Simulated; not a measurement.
# Bands by layer and vacuum level of the (110) face of fcc Rh (12-atom slab), part 2 of 2

How far below the vacuum do the levels of the (110) face of fcc Rh (12-atom slab) lie, and where along the normal do they sit?

DFT, PBEsol, plane-wave PAW, default files, scalar-relativistic.

So far, work function, upper face (eV): step 2 (relaxing the atoms) 4.65.

**3. Bands by layer (continued)**

Shapes are the site's partial DOS without matrix elements, which overweights lines from ligand s bands. Emission peaks, by row:

| line | energy (eV) | height (%) |
| --- | --- | --- |
| Rh L-beta2 | -2.75 | 100 |

The spectra weight each projected shell by its atomic cross section (Dirac–Hartree–Slater) and angular factor, for unpolarised light with the analyser at 54.7° from the beam. Broadening, on top of any smearing of the DOS itself: a Gaussian of 0.3 eV and a Lorentzian of 0.05 eV plus 0.05 times the binding energy (full widths), Fermi edge at 300 K. Each atom is damped by exp[−depth/(λ cos θ)], θ = 0° from the normal, λ from the universal curve. Curves are cut 10 eV under the photon energy, above any shell that the free atom's threshold puts out of reach, or at the lower edge of the window: 9.8 eV at 21.2 eV, 9.8 eV at 60 eV, 9.8 eV at 150 eV, 9.8 eV at 1486.7 eV and 9.8 eV at 9251.7 eV. A star in tables and legends marks shells that hold the states left over by the projection (1.2 % of the filled ones), a stand-in for orbitals that the files don't project on. Dipole terms alone, which is rough above 3 keV; no background, satellites or final-state effects.

Share of each shell in the spectrum's area (%), by photon energy:

| shell | 21.2 eV | 60 eV | 150 eV | 1486.7 eV | 9251.7 eV |
| --- | --- | --- | --- | --- | --- |
| Rh 5s | 0.0 | 0.2 | 1.8 | 1.5 | 16.5 |
| Rh 4d | 99.9 | 99.7 | 98.1 | 98.4 | 83.1 |

Regions along c: top from 19.2 to 25.1 Å, middle from 12.0 to 15.8 Å.

States with weight above 0.08 nearest the zero at X of the zone, within the window kept, -8.0 to 0.5 eV (levels that the program groups as degenerate share a row):

```csv
E (eV),"weight, total","weight, top","weight, middle"
-1.32,2.00,0.52,0.17
-1.21,2.00,0.36,0.40
-0.84,2.00,0.34,0.45
-0.43,2.00,0.40,0.47
-0.17,2.00,0.12,0.75
0.05,2.00,0.22,0.49
0.12,2.00,0.48,0.55
0.25,2.00,0.41,0.28
0.37,2.00,0.56,0.32
0.39,2.00,0.37,0.32
```

States with weight above 0.08 nearest the zero at Y of the zone, within the window kept, -8.0 to 0.5 eV (levels that the program groups as degenerate share a row):

```csv
E (eV),"weight, total","weight, top","weight, middle"
-1.44,2.00,0.38,0.52
-1.17,2.00,0.40,0.48
-0.95,2.00,0.15,0.71
-0.60,2.00,0.41,0.41
-0.54,2.00,0.32,0.40
-0.12,2.00,0.43,0.38
-0.09,2.00,0.40,0.36
-0.05,2.00,0.46,0.33
0.35,2.00,0.23,0.61
0.35,2.00,0.51,0.50
```

States with weight above 0.08 nearest the zero at S of the zone, within the window kept, -8.0 to 0.5 eV (levels that the program groups as degenerate share a row):

```csv
E (eV),"weight, total","weight, top","weight, middle"
-2.77,2.00,0.43,0.49
-2.23,2.00,0.40,0.51
-2.04,2.00,0.46,0.44
-1.61,2.00,0.42,0.54
-1.22,2.00,0.23,0.64
-1.09,2.00,0.41,0.39
-1.03,2.00,0.50,0.06
0.03,2.00,0.38,0.45
0.41,2.00,0.19,0.48
0.47,2.00,0.22,1.14
```

The largest force component on a free atom is 0.022 eV/Å, so the atoms are at rest for these settings too. At the Fermi level the DOS is 18.78 states/eV a cell, and on the broadened curves Rh 4d holds 95 % of the total there.

**4. Other settings**

This step: DFT, PBEsol, plane-wave PAW, default files, scalar-relativistic; changed: scf.occupations.method = "gaussian", scf.occupations.width = 0.2, scf.convergence.dr2_threshold = 1e-09, crystal.symmetry = {"detect": false}.

Other settings are tried.

input.yaml

```yaml
crystal:
  lattice:
    - [3.7957, 0.0, 0.0]
    - [0.0, 2.6839652093, 0.0]
    - [0.0, 0.0, 27.7618086514]
  atoms:
    - { symbol: Rh, position: [1.0, 0.0, 0.7600231095] }
    - { symbol: Rh, position: [0.5, 0.5, 0.7170823542] }
    - { symbol: Rh, position: [1.0, 0.0, 0.6679853228] }
    - { symbol: Rh, position: [0.5, 0.5, 0.6196106885] }
    - { symbol: Rh, position: [1.0, 0.0, 0.572508745] }
    - { symbol: Rh, position: [0.5, 0.5, 0.524169582] }
    - { symbol: Rh, position: [1.0, 0.0, 0.475830418] }
    - { symbol: Rh, position: [0.5, 0.5, 0.427491255] }
    - { symbol: Rh, position: [1.0, 0.0, 0.3803893115] }
    - { symbol: Rh, position: [0.5, 0.5, 0.3320146772] }
    - { symbol: Rh, position: [1.0, 0.0, 0.2829176458] }
    - { symbol: Rh, position: [0.5, 0.5, 0.2399768905] }
  symmetry: { detect: false }
kpoints:
  mp_grid: { grid: [10, 14, 1] }
scf:
  occupations: { method: gaussian, width: 0.2 }
  n_extra_bands: 11
  convergence: { dr2_threshold: 1.0e-09 }
hamiltonian:
  xc: pbesol
  pseudopotentials: { kind: paw }
output:
  forces: true
  write_potential: true
  volumetric_format: []
  dos:
    projected: true
    de: 0.05
    e_range: [-30, 12]
    method: { smearing: { sigma: 0.15, scheme: gaussian } }
```

Run with:

```sh
$ dft run input.yaml --threads 4 --pin off --max-ram 12288MiB --backend cpu --events-out ev --progress --plain --runs-dir out
```

The job ended after 95 s (4 threads of Arm Neoverse V2, shared host; peak memory 1.9 GiB; 6.3 min of CPU time).

Residual by cycle:

cycle, log10 residual and a bar from the least value:
```
        1        0.6 ##############################
        2       -0.8 ##########################
        3       -2.9 ####################
        4       -3.3 ###################
        5       -4.1 ################
        6       -5.4 #############
        7       -6.4 ##########
        8       -7.1 #######
        9       -7.8 #####
       10       -8.8 ##
       11       -9.6
```

The run finished with changed settings (scf.occupations.method = "gaussian", scf.occupations.width = 0.2, scf.convergence.dr2_threshold = 1e-09 and crystal.symmetry = {"detect": false}); it serves as a test.

Side by side:

| quantity | this run | sound run | difference |
| --- | --- | --- | --- |
| free energy (eV) | -76061.45 | -76061.34 | -0.111 |
| energy at zero smearing (eV) | -76061.26 | -76061.26 | -0.00477 |
| smearing term TS (eV) | 0.36840 | 0.15649 | 0.212 |
| Fermi energy (eV) | 11.047 | 11.053 | -0.00631 |
| gap by band count (eV) | -1.1312 | -1.1311 | -8.1e-5 |
| symmetry operations | 1 | 8 | -7 |
| DOS at the Fermi level (states/eV/cell) | 18.699 | 18.777 | -0.0777 |
| work function, upper face (eV) | 4.6692 | 4.6575 | 0.0117 |
| work function, lower face (eV) | 4.6692 | 4.6575 | 0.0117 |

**5. What came out**

```json
{
  "work function": "4.66 eV",
  "Rh 4d centre of the filled part above −10 eV, from the plotted curve, middle": "-3.14 eV",
  "Rh 4d centre of the filled part above −10 eV, from the plotted curve, layer 1": "-2.42 eV",
  "Rh 4d centre of the filled part above −10 eV, from the plotted curve, layer 3": "-3.16 eV"
}
```

The Fermi level of the (110) face of fcc Rh (12-atom slab) lies 4.66 eV below the vacuum. Only the strongest levels a point were stored, too few to count surface states. At 21.2 eV the valence spectrum has its highest listed peaks within 9.35 eV at 0.3 eV (Rh 4d), 1.1 eV (Rh 4d), 2.8 eV (Rh 4d), 3.9 eV (Rh 4d) and 5.2 eV (Rh 4d). At 1486.7 eV the valence spectrum has its highest listed peaks within 9.35 eV at 0.3 eV (Rh 4d), 1.1 eV (Rh 4d), 2.8 eV (Rh 4d) and 5.2 eV (Rh 4d). The shell named is the one with most of the intensity, cross sections included, not always the one with most states there. In the main run, from 1486.7 eV towards hard X-rays the Rh 5s share grows by 15 points, as its cross section falls more slowly with photon energy than those of the shells it gains on.

[Logs are printed without paths, hosts, clocks, repeated set-up lines and the standing remarks that a program may print on its own settings, such as how far it seeks lower states.]

[Hosts, paths, dates, database ids (printed as entryN), source tags and the programs' standing remarks are cut or masked in the printed files.]

[Maps of the electrostatic potential energy from the program leave out the sawtooth potential of an applied field or a dipole correction, so their vacuum need not be flat; work functions include it.]
